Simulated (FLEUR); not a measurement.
Entries from a set of simulations; values are calculated unless marked as measured.

### Collinear magnetic orders of EuSe with FLEUR

It takes space group Fm-3m (No. 225, cubic). The conventional cell has a = 6.191 Å, b = 6.191 Å, c = 6.191 Å, α = 90.00°, β = 90.00°, γ = 90.00°. Nearest to Eu lie 6 Se at 3.10 Å. Nearest to Se lie 6 Eu at 3.10 Å. Farther neighbours and most contacts between anions are not listed.

| Quantity | Value |
| --- | --- |
| method | LDA (VWN) with U = 4.02 eV, J = 0.7 eV on Eu f; all-electron FLAPW, Dirac cores, scalar-relativistic bands |
| program | FLEUR MaX-R8.1 |
| settings of one run | kmax 3.6 1/bohr, gmax 10.8 1/bohr, muffin tin radii Eu: 2.8, Se: 2.8 bohr, lmax Eu: [10, 8], Se: [10, 8], hist occupations, smearing width 0.08 eV, mixer Anderson, mixing 0.05, max iterations 130, stop 0.0001 me/bohr³, collinear spin, 6×6×6 k-mesh, double counting FLL, mesh matched on, seeded occupations whole cubic f orbitals, Hund's first rule, starting moments 7 0 μB |
| cost | 3 runs, 99 s in all on 4 MPI ranks of Intel Xeon 6975P-C (Granite Rapids), shared host (the runs of this entry) |
| notes | The run is spin-polarised, with a total moment of 7.00 μB a cell. Only 3 starts were tried; other patterns of signs, canted and longer-period orders were not. |
| lowest state found | ferromagnetic (initial ferro +) |
| largest site spin moment | 6.94 μB |
| next finished state | antiferromagnetic, 1.53 meV a seeded atom higher |

The lowest state found is ferromagnetic, reached from the start ferro +, with moments up to 6.94 μB. The two lowest states lie so close that the mesh, the functional or spin–orbit coupling could swap them.

### Collinear magnetic orders of Nickel with FLEUR

Symmetry: Fm-3m, No. 225, cubic system. Conventional cell: a = 3.524 Å, b = 3.524 Å, c = 3.524 Å, α = 90.00°, β = 90.00°, γ = 90.00°. Nearest to Ni lie 12 Ni at 2.49 Å.

```xyz
1
Lattice="0.0000 1.7619 1.7619 1.7619 0.0000 1.7619 1.7619 1.7619 0.0000" Properties=species:S:1:pos:R:3 pbc="T T T"
Ni    0.0000    0.0000    0.0000
```

| Quantity | Value |
| --- | --- |
| method | PBEsol; all-electron FLAPW, Dirac cores, scalar-relativistic bands |
| program | FLEUR MaX-R8.1 |
| settings of one run | kmax 3.6 1/bohr, gmax 10.8 1/bohr, muffin tin radii Ni: 2.3 bohr, lmax Ni: [8, 6], hist occupations, smearing width 0.08 eV, mixer Anderson, mixing 0.05, max iterations 90, stop 2.00e-5 me/bohr³, collinear spin, 14×14×14 k-mesh, mesh matched on, starting moments 1 μB |
| cost | 4 runs, 3.3 min in all on 4 MPI ranks of Intel Xeon 6975P-C (Granite Rapids), shared host (the runs of this entry) |
| notes | The run is spin-polarised, with a total moment of 0.60 μB a cell. Only 4 starts were tried; other patterns of signs, canted and longer-period orders were not. |
| lowest state found | ferromagnetic (initial ferro +) |
| largest site spin moment | 0.630 μB |
| next finished state | non-magnetic, 38.0 meV a seeded atom higher |
| energy gained by spin polarisation | 38.0 meV a seeded atom |

The lowest state found is ferromagnetic, reached from the start ferro +, with moments up to 0.630 μB. 2 starts left the typed pattern (a sign turned, or a seeded moment died or shrank under 0.15 μB), so such an energy belongs to the state reached, not the one typed.

[Logs and program files are shortened in this print: banners, set-up blocks, solver, clock and traceback lines can be left out without a mark of their own.]

[Logs are printed without paths, hosts, clocks, repeated set-up lines and the standing remarks that a program may print on its own settings, such as how far it seeks lower states.]

[Hosts, paths, dates, database ids (printed as entryN), source tags and the programs' standing remarks are cut or masked in the printed files.]

[Where a cell is said to come from a database of computed structures, the database is the Materials Project.]
